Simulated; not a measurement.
# GaN: optical spectrum from first principles

Aim: the dielectric function of GaN, and the optical constants that follow from it.

Method: DFT, PBE, plane-wave PAW, default files, scalar-relativistic, independent-particle optical response without local fields.

### 1. Starting point

It takes space group F-43m (No. 216, cubic). The conventional cell has a = 4.507 Å, b = 4.507 Å, c = 4.507 Å, α = 90.00°, β = 90.00°, γ = 90.00°. Nearest to Ga lie 4 N at 1.95 Å. Nearest to N lie 4 Ga at 1.95 Å. Farther neighbours and most contacts between anions are not listed.

### 2. Ground state and bands

First the ground state: is it a metal or has it a gap?

This step: DFT, PBE, plane-wave PAW, default files, scalar-relativistic, ground state.

Contents of input.yaml:

```yaml
crystal:
  lattice:
    - [0.0, 2.2535006075, 2.2535006075]
    - [2.2535006075, 0.0, 2.2535006075]
    - [2.2535006075, 2.2535006075, 0.0]
  atoms:
    - { symbol: Ga, position: [0.0, 0.0, 0.0] }
    - { symbol: "N", position: [0.25, 0.25, 0.25] }
kpoints:
  mp_grid: { grid: [9, 9, 9] }
  band_path:
    path:
      - [[0.0, 0.0, 0.0], [0.5, 0.0, 0.5], [0.5, 0.25, 0.75], [0.375, 0.375, 0.75], [0.0, 0.0, 0.0], [0.5, 0.5, 0.5], [0.625, 0.25, 0.625], [0.5, 0.25, 0.75], [0.5, 0.5, 0.5], [0.375, 0.375, 0.75]]
      - [[0.625, 0.25, 0.625], [0.5, 0.0, 0.5]]
    npoints: 6
scf:
  occupations: { method: fermi_dirac, width: 0.05 }
  n_extra_bands: 6
hamiltonian:
  xc: pbe
  pseudopotentials: { kind: paw }
output:
  forces: true
  stress: true
  populations: true
  write_bands: true
  write_density: true
  write_potential: true
  elf: true
  volumetric_format: npy
```

The run is started by

```console
> dft run input.yaml --threads 4 --pin off --max-ram 8192MiB --backend cpu --events-out ev --progress --plain --runs-dir out
```

Numbers of over 12 decimals in the logs are rounded to 6 here.

The program printed:

```text
scf.n_extra_bands = 6 over 9 filled bands (N_el = 18.0): the run solves 15 bands
Engine: dft, x86_64-unknown-linux-gnu
Pseudopotentials: kind: paw
Pseudopotential: Ga, paw, valence charge 13, recommended cutoff 420 eV (normal), Ga.paw
Pseudopotential: N, paw, valence charge 5, recommended cutoff 420 eV (normal), N.paw
Functional definition: PBE
  parameter kappa = 0.804
  parameter beta = 0.066725
  exchange = pbe_x(kappa = kappa, mu = beta*pi^2/3)
  correlation = pbe_c(beta = beta)
Crystal: 2 atoms, lattice volume = 22.888 Å³
Basis set: ecut = 420 eV, 459 PW (Γ), exchange–correlation on 48×48×48 points (8 copies of the dense FFT grid, shifted against one another)
Bands: 15, of which v1, the nominal top of the filled ones, is band 9 counted from 1 (8 counted from 0)
Symmetry: 24 space group operations
Space group: F-43m (ITA 216), of the structure as read, at distance tolerance 2.8e-5 Å
k-points: 35 of 729 (time reversal used)
Non-local potential: Ga, projectors of the file, l = 0: 2, l = 1: 2, l = 2: 3, l = 3: 1
Non-local potential: N, projectors of the file, l = 0: 2, l = 1: 2, l = 2: 1
PAW form: soft (Blöchl's): semilocal exchange-correlation on the pseudo side does not see the compensation charge
PAW one-centre angular grid: Ga, 590 points (default); XC on 64 Gauss nodes
PAW one-centre angular grid: N, 110 points (default); XC on 64 Gauss nodes
Initial density: superposition of atomic densities (neutral atoms: chi_scale 0, normalization atom), corrected by the library's trained network
Initial wavefunctions: pseudopotential atomic-orbital guess
Functional: x = pbe(κ = 0.804, μ = 0.219515), c = pbe(β = 0.066725)
SCF iter   1: F=—  HF=-4167.897685 eV  |F-HF|=—  |Δ(HF+E_count)|=         —  Δρ=6.25e-4  dr2=2.97e-5  ethr=1.77e-3  ⟨swp⟩=5.1  Hψ=2626  notcnv=0  defer=11
preconditioner: auto → none  [insulator: Δε(μ)=1.714 eV  Ē_g=21.520 eV  σ=0.050 eV  W_gap=1.00  n_scr=8 (ndim 8)  ℏωp=32.9 eV  f_vac=0.001  D(μ)=0.00/eV (n_scr^D=0)  ε∞_Penn≈3.3]
SCF iter   2: F=—  HF=-4167.897931 eV  |F-HF|=—  |Δ(HF+E_count)|=   2.46e-4  Δρ=3.36e-4  dr2=8.76e-6  ethr=1.65e-7  ⟨swp⟩=2.8  Hψ=1162  notcnv=0  defer=18
SCF iter   3: F=—  HF=-4167.897974 eV  |F-HF|=—  |Δ(HF+E_count)|=   4.30e-5  Δρ=1.26e-4  dr2=1.21e-6  ethr=4.87e-8  ⟨swp⟩=2.0  Hψ=761  notcnv=0  defer=18
SCF iter   4: F=—  HF=-4167.897981 eV  |F-HF|=—  |Δ(HF+E_count)|=   6.99e-6  Δρ=2.41e-5  dr2=9.90e-8  ethr=6.75e-9  ⟨swp⟩=2.0  Hψ=790  notcnv=0  defer=18
iter 5 did not close the SCF: its close was put off for the readings that it lacked (scf_convergence_deferred on its scf_iter line)
SCF iter   5: F=-4167.897981 eV  HF=-4167.897981 eV  |F-HF|=4.91e-9  |Δ(HF+E_count)|=   8.02e-9  Δρ=9.83e-6  dr2=9.20e-9  ethr=5.50e-10  ⟨swp⟩=2.0  Hψ=790  notcnv=0  defer=18
SCF iter   6: F=-4167.897981 eV  HF=-4167.897981 eV  |F-HF|=2.82e-11  |Δ(HF+E_count)|=   8.42e-9  Δρ=1.85e-6  dr2=3.46e-10  ethr=5.11e-11  ⟨swp⟩=7.2  Hψ=2900  notcnv=0
SCF 1 converged in 6 iterations: F = -4167.897981 eV  dr2 = 3.46e-10
  greatest PAW one-centre occupation: 0.995 electrons in one spin orbital (limit 2), on the Ga atom at site 0 (counted from 0), in its partial waves of l = 2
NSCF: frozen V_eff on 62 k-points
SCF converged after 6 iterations
Free energy (F): -4167.897981 eV
Harris-Foulkes:  -4167.897981 eV  (|F-HF|=2.82e-11)
Internal energy: -4167.897981 eV  (E = F + TS)
E sigma→0 (E₀):  -4167.897981 eV
Fermi energy:    10.547184 eV
--- Per-component energies (eV) ---
  E_band       = -5.645702
  E_kinetic    = 247.132330
  E_local      = -1949.940295  (includes V_loc(G=0)·N_el)
  E_nonlocal   = 474.304889
  E_hartree    = 897.108722
  E_xc         = -128.819997
  E_vxc        = -134.163699  (∫ρ·V_xc dr)
  E_paw        = -2120.248813  (= ΣΔE_a)
  E_vpaw       = -437.195989  (= ΣTr[D̂ρ^β])
  E_aug_tail   = 0.000139  (compensation charges beyond the density's cutoff)
  E_ewald      = -1587.434954
  E_smearing   = -0.000000  (= −TS)
  E_closure    = -0.000000  (closes the sum)
  Σ components = -4167.897981   (vs F -4167.897981, Δ=0.00e0)
--- Forces (eV/Å), atoms counted from 1 ---
  atom   1  Ga     0.00000000    -0.00000000    -0.00000000
  atom   2  N     -0.00000000     0.00000000     0.00000000
  max |Σ_I F_I| component: 0.00e0 eV/Å
--- Stress (GPa, compression-positive) ---
        5.028225      -0.000000      -0.000000
       -0.000000       5.028225       0.000000
        0.000000       0.000000       5.028225
  P = ⅓ Tr σ = 5.0282 GPa (50.282 kbar)
--- Band table (eV; the first three rows and the last of 35) ---
  k-point 0: bands = [... 5 lower, -3.5203, 9.6500, 9.6500, 9.6500, 11.3669, 19.9614, 19.9614, 19.9614, ... 2 higher]
  k-point 1: bands = [... 5 lower, -3.5217, 8.3627, 9.5205, 9.5205, 12.3565, 19.3711, 20.1564, 20.1564, ... 2 higher]
  k-point 2: bands = [... 5 lower, -3.5187, 6.3192, 9.2143, 9.2143, 13.4992, 18.5562, 20.4101, 20.4101, ... 2 higher]
  k-point 34: bands = [... 5 lower, -1.6290, 3.9187, 5.7629, 6.5375, 15.8230, 17.8388, 19.6428, 21.2887, ... 2 higher]
--- Löwdin populations: 2 sites ---
  site symbol       q [e]
     0     Ga     12.2418
     1      N      5.7230
  spilling = 0.001957 (of n_electrons = 18.000000)
```

The job ended after 0.83 s (4 threads of Intel Xeon Platinum 8375C at 2.90GHz (Ice Lake), shared host; peak memory 0.36 GiB; 2.5 s of CPU time).

Numbers from this step:

| Quantity | Value |
| --- | --- |
| free energy | -4167.8980 eV |
| Fermi energy | 10.55 eV |
| gap by band count | 1.717 eV |
| electrons | 18 |
| symmetry operations | 24 |
| pressure | 5.028 GPa |
| volume | 22.89 Å³ |
| gap on the path | 1.717 eV |
| least direct gap on the path | 1.717 eV |

There is a gap, 1.72 eV on the path, so no carriers' term is needed. The cell is left with a pressure of 5.0 GPa, as it stands unrelaxed at this level.

The electronic bands at the labelled points (eV, zero at the Fermi level; v1 is the highest filled band, c1 the lowest empty one):

```tsv
point	v3	v2	v1	c1	c2	c3	c4
Γ	-0.90	-0.90	-0.90	0.82	9.41	9.41	9.41
halfway	-4.33	-2.38	-2.38	3.67	6.51	10.70	11.09
X	-7.02	-3.60	-3.60	2.46	5.77	10.80	13.05
halfway	-6.84	-4.10	-4.08	3.68	6.58	10.56	11.36
W	-6.59	-4.59	-4.53	5.32	7.49	9.37	10.21
halfway	-6.69	-4.99	-3.67	4.74	7.14	9.81	10.83
K	-6.76	-5.15	-3.07	4.10	6.96	10.16	11.94
halfway	-5.09	-3.02	-1.43	4.31	7.60	8.72	10.24
Γ	-0.90	-0.90	-0.90	0.82	9.41	9.41	9.41
halfway	-4.75	-1.42	-1.42	3.16	7.89	9.87	9.87
L	-7.93	-1.86	-1.86	3.74	7.82	9.47	9.47
halfway	-7.45	-3.62	-2.35	5.12	6.53	9.41	10.47
U	-6.76	-5.15	-3.07	4.10	6.96	10.16	11.94
halfway	-6.69	-4.99	-3.67	4.74	7.14	9.81	10.83
W	-6.59	-4.59	-4.53	5.32	7.49	9.37	10.21
halfway	-7.31	-3.90	-2.66	5.73	6.12	9.19	10.80
L	-7.93	-1.86	-1.86	3.74	7.82	9.47	9.47
halfway	-7.45	-3.62	-2.35	5.12	6.53	9.41	10.47
K	-6.76	-5.15	-3.07	4.10	6.96	10.16	11.94
jump to U	-6.76	-5.15	-3.07	4.10	6.96	10.16	11.94
halfway	-6.93	-4.24	-3.46	3.05	6.22	10.67	12.69
X	-7.02	-3.60	-3.60	2.46	5.77	10.80	13.05
```

The electronic bands as a text plot (rows in eV, shown from -7.9 to 6.8 only):

```
    6.5 |    +            +++               ++      + +    ++ ++
    5.9 |     ++++++                                ++          +
    5.3 |            ++   +++               +    +++       +
    4.7 |           +  +                   + ++ +     +   + +
    4.1 |               ++   ++           +    +       + +   +
    3.4 |    +++                      ++++              +     +
    2.8 |  ++   + ++           +                               ++
    2.2 |        +                  ++
    1.6 | +                     ++ +
    1.0 |+                        +
    0.4 |
   -0.2 |
   -0.9 |**                    *******
   -1.5 | ***                **    *  **
   -2.1 |    *             **  ***      *****         ******
   -2.7 |     **          *                * **      **   * *
   -3.3 |  **   **      **   ***    **      *  **   *      * ****
   -3.9 |         **   *   **                    * * *         **
   -4.6 |    *      ***               *      *    * *       *
   -5.2 |              ****  **               **** *         **
   -5.8 |     **
   -6.4 |       *    ***   **          *         ***
   -7.0 |        ****   ***                  ****   **      *****
   -7.6 |                               *****         ******
         Γ       X    W  K        Γ      L     U  W     L   K|U X
```

Electrostatic potential energy in the ac plane of a cell with a along [110], b along [-110] and c along [001] of the cube at fractional y = 0.000, with atoms of Ga and N within 0.2 Å of it. With pseudopotentials it is smooth inside the atoms' cores, unlike the true potential.

Ten even steps from '_' (-39 eV) to '@' (14 eV), each cell a mean:
```
++++**%%%%%%##++++++++**%%%%%%##++++
++**##++::==##**++++**##++::==##**++
%%%%##::____++%%%%%%%%##::____++%%%%
@@@@%%--__..**@@@@@@@@%%--__..**@@@@
@@@@@@%%****@@@@@@@@@@@@%%****@@@@@@
@@@@@@@@@@@@@@@@@@@@@@@@@@@@@@@@@@@@
@@@@@@@@@@@@@@@@@@@@@@@@@@@@@@@@@@@@
@@@@@@@@@@@@@@@@@@@@@@@@@@@@@@@@@@@@
@@@@@@@@@@@@@@@@@@@@@@@@@@@@@@@@@@@@
**##%%@@@@@@@@%%****##%%@@@@@@@@%%**
++++##@@@@@@%%**++++++##@@@@@@%%**++
++++**%%@@@@##++++++++**%%@@@@##++++
```

Valence density in the ac plane of a cell with a along [110], b along [-110] and c along [001] of the cube at fractional y = 0.000, with atoms of Ga and N within 0.2 Å of it. It is the smooth field of the valence electrons, not physical close to the nuclei.

Ten steps, logarithmic in the rise over the least value, from '0' (0 e/Å³) to '9' (35 e/Å³), each cell a mean:
```
852222237852222237
422344223422344223
112455311112455311
002444310002444310
001233100001233100
000111000000111000
000000000000000000
000000000000000000
000000000000000000
210000011210000011
631000025631000025
962100148962100148
```

### 3. Spectrum

With the density converged, the vertical transitions are summed over the zone.

This step: DFT, PBE, plane-wave PAW, default files, scalar-relativistic, independent-particle optical response without local fields.

input.yaml, the sections that differ from step 2:

```yaml
kpoints:
  mp_grid: { grid: [9, 9, 9] }
scf:
  occupations: { method: fixed }
output:
  optics:
    e_range: [0, 22]
    de: 0.05
    sigma: 0.1
    nscf_kmesh: { grid: [14, 14, 14] }
    bands: { spectra_wanted_up_to: 22 }
# crystal, hamiltonian: as in step 2
```

The program printed:

```text
[...]
Crystal: 2 atoms, lattice volume = 22.888 Å³
Basis set: ecut = 420 eV, 459 PW (Γ)
Bands: 13, of which v1, the nominal top of the filled ones, is band 9 counted from 1 (8 counted from 0)
Symmetry: 24 space group operations
[...]
k-points: 35 of 729 (time reversal used)
[...]
SCF iter   1: F=—  HF=-4167.897660 eV  |F-HF|=—  |Δ(HF+E_count)|=         —  Δρ=6.25e-4  dr2=2.96e-5  ethr=1.77e-3  ⟨swp⟩=4.2  Hψ=2067  notcnv=0  defer=55
[...]
SCF iter   8: F=-4167.897981 eV  HF=-4167.897981 eV  |F-HF|=0.00e0  |Δ(HF+E_count)|=  1.82e-11  Δρ=1.31e-7  dr2=2.22e-12  ethr=1.00e-12  ⟨swp⟩=3.5  Hψ=1935  notcnv=0
SCF 1 converged in 8 iterations: F = -4167.897981 eV  dr2 = 2.22e-12
[...]
NSCF: frozen V_eff on 104 k-points
[...]
output.optics: what the bands over the 24 summed would add to eps1, eps2 and the energy-loss function is held between a lower and an upper bound (7 Lanczos steps). eps1, eps2 and their loss function (loss_summed_bands) are given on every row as the summed bands alone make them. Along an axis, on a row where the two bounds hold the loss function to about 1 % of the greater of itself and 0.5 % of |1/eps|, its cell (loss_completed) is given, with the completed eps1 and eps2 that it is formed of (a cell that is left empty reads nan in the table and null in the record). The two bounds hold it so along every axis on all 441 rows up to 22.000 eV. [rest of the remark cut]
SCF converged after 8 iterations
Free energy (F): -4167.897981 eV
[...]
Internal energy: -4167.897981 eV  (E = F + TS)
E sigma→0 (E₀):  -4167.897981 eV
Fermi energy:    9.650016 eV
[...]
--- Band table (eV; the first three rows and the last of 35) ---
  k-point 0: bands = [... 5 lower, -3.5203, 9.6500, 9.6500, 9.6500, 11.3668, 19.9614, 19.9614, 19.9614]
  k-point 1: bands = [... 5 lower, -3.5217, 8.3627, 9.5205, 9.5205, 12.3565, 19.3711, 20.1564, 20.1564]
  k-point 2: bands = [... 5 lower, -3.5187, 6.3192, 9.2143, 9.2143, 13.4992, 18.5562, 20.4101, 20.4101]
  k-point 34: bands = [... 5 lower, -1.6290, 3.9187, 5.7629, 6.5375, 15.8230, 17.8388, 19.6428, 21.2886]
```

Run time: 6.5 s. Hardware: 4 threads; peak memory 0.69 GiB.

Numbers from this step:

| Quantity | Value |
| --- | --- |
| electronic dielectric constant ε∞, mean over x, y and z (by symmetry where fewer were run) | 6.093 |
| absorption onset, first axis (α over 10⁴ cm⁻¹, or the direct gap if that lies higher) | 1.742 eV |
| main peak of Im epsilon, first axis | 9.017 eV |
| photocurrent from vertical transitions in a film 500 nm thick on a perfect mirror (two passes), AM1.5G, no front reflection, all carriers collected | 20.79 mA/cm² |
| least direct gap on the mesh | 1.717 eV |
| bands summed | 24 |
| spectra valid up to | 36.21 eV |
| program's estimate of the k-sum error in Im epsilon | 0.07 % |
| electrons in the f-sum | 8.306 |

The Im ε, any direction has structure finer than the step of the table below, so its rows give means over 0.5 eV, whole bins alone (the curve runs from 0 to 22 eV). Peaks (eV: height): 7.25: 8.42, 9.00: 9.93, 11.40: 8.12.

The Im ε, any direction by photon energy; means over each step:

photon energy (eV), Im ε, any direction and a bar:
```
      1.0       0.00 
      1.5       0.04 
      2.0       0.89 ###
      2.5       1.33 #####
      3.0       1.53 ######
      3.5       1.70 ######
      4.0       1.89 #######
      4.5       2.17 ########
      5.0       2.66 ##########
      5.5       4.15 ###############
      6.0       5.45 ####################
      6.5       8.01 #############################
      7.0       8.30 ##############################
      7.5       7.99 #############################
      8.0       5.22 ###################
      8.5       3.44 ############
      9.0       8.12 #############################
      9.5       7.51 ###########################
     10.0       6.11 ######################
     10.5       4.62 #################
     11.0       5.11 ##################
     11.5       7.23 ##########################
     12.0       5.09 ##################
     12.5       3.38 ############
     13.0       2.51 #########
     13.5       2.02 #######
     14.0       1.52 ######
     14.5       1.20 ####
     15.0       0.90 ###
     15.5       0.83 ###
     16.0       0.81 ###
     16.5       0.73 ###
     17.0       0.73 ###
     17.5       0.82 ###
     18.0       0.79 ###
     18.5       0.61 ##
     19.0       0.57 ##
     19.5       0.43 ##
     20.0       0.38 #
     20.5       0.49 ##
     21.0       0.63 ##
     21.5       0.47 ##
```

The Re ε, any direction by photon energy:

```tsv
photon energy (eV)	Re ε, any direction
0	6.09
1	6.30
2	7.12
3	6.71
4	6.87
5	7.73
6	8.07
7	4.48
8	0.163
9	4.27
10	-1.20
11	0.827
12	-2.93
13	-2.44
14	-1.84
15	-1.11
16	-0.586
17	-0.188
18	-0.208
19	-0.0616
20	0.188
21	0.230
22	0.312
```

The loss function −Im 1/ε at q → 0, any direction has structure finer than the step of the table below, so its rows give means over 1 eV, whole bins alone (the curve runs from 0 to 22 eV). Peaks (eV: height): 19.6: 2.40, 21.4: 1.74.

The loss function −Im 1/ε at q → 0, any direction by energy loss; means over each step:

energy loss (eV), loss function −Im 1/ε at q → 0, any direction and a bar:
```
        1       0.00 
        2       0.02 
        3       0.03 
        4       0.04 #
        5       0.04 #
        6       0.06 #
        7       0.09 #
        8       0.18 ###
        9       0.10 ##
       10       0.17 ###
       11       0.18 ###
       12       0.15 ##
       13       0.21 ###
       14       0.28 ####
       15       0.47 #######
       16       0.84 #############
       17       1.21 ##################
       18       1.26 ###################
       19       1.81 ############################
       20       1.96 ##############################
       21       1.41 ######################
```

Table of reflectivity at normal incidence, any direction by photon energy; read off at these points:

```tsv
photon energy (eV)	reflectivity at normal incidence, any direction (%)
0.00	17.9
0.50	18.1
1.00	18.5
1.50	19.6
2.00	20.9
2.50	20.5
3.00	20.4
3.50	20.6
4.00	21.1
4.50	22.1
5.00	23.8
5.50	27.4
6.00	27.9
6.50	32.8
7.00	32.8
7.50	34.5
7.60	34.6
8.00	31.0
8.50	17.5
9.00	36.5
9.50	34.9
10.00	39.0
10.50	28.4
11.00	27.6
11.50	42.1
12.00	47.8
12.50	50.5
13.00	51.2
13.50	49.3
14.00	53.5
14.50	49.7
15.00	50.7
15.50	41.3
16.00	37.4
16.50	32.9
17.00	24.7
17.50	23.5
18.00	24.1
18.20	27.3
18.50	24.7
19.00	21.5
19.50	20.5
20.00	12.6
20.50	6.33
21.00	11.0
21.20	12.3
21.50	10.2
22.00	8.13
```

The refractive index n and extinction k by photon energy:

```tsv
photon energy (eV)	n	k
0.0	2.47	0
0.5	2.48	0
1.0	2.51	0
1.5	2.59	5.3e-5
2.0	2.67	0.177
2.5	2.62	0.254
3.0	2.61	0.294
3.5	2.61	0.326
4.0	2.65	0.357
4.5	2.71	0.398
5.0	2.82	0.467
5.5	3.03	0.671
6.0	2.97	0.850
6.5	2.93	1.42
7.0	2.64	1.57
7.5	2.28	1.78
8.0	1.64	1.59
8.5	2.08	0.773
9.0	2.75	1.81
9.5	2.05	1.82
10.0	1.59	1.93
10.5	1.53	1.46
11.0	1.71	1.45
11.5	1.81	2.15
12.0	1.21	2.10
12.5	0.884	1.89
13.0	0.724	1.72
13.5	0.648	1.55
14.0	0.508	1.45
14.5	0.477	1.27
15.0	0.396	1.12
15.5	0.435	0.950
16.0	0.455	0.891
16.5	0.464	0.789
17.0	0.526	0.682
17.5	0.572	0.720
18.0	0.563	0.724
18.5	0.490	0.619
19.0	0.513	0.570
19.5	0.471	0.454
20.0	0.553	0.344
20.5	0.721	0.342
21.0	0.684	0.488
21.5	0.618	0.369
22.0	0.637	0.307
```

[end of part 1 of 2]

[Logs are printed without paths, hosts, clocks, repeated set-up lines and the standing remarks that a program may print on its own settings, such as how far it seeks lower states.]

[Hosts, paths, dates, database ids (printed as entryN), source tags and the programs' standing remarks are cut or masked in the printed files.]
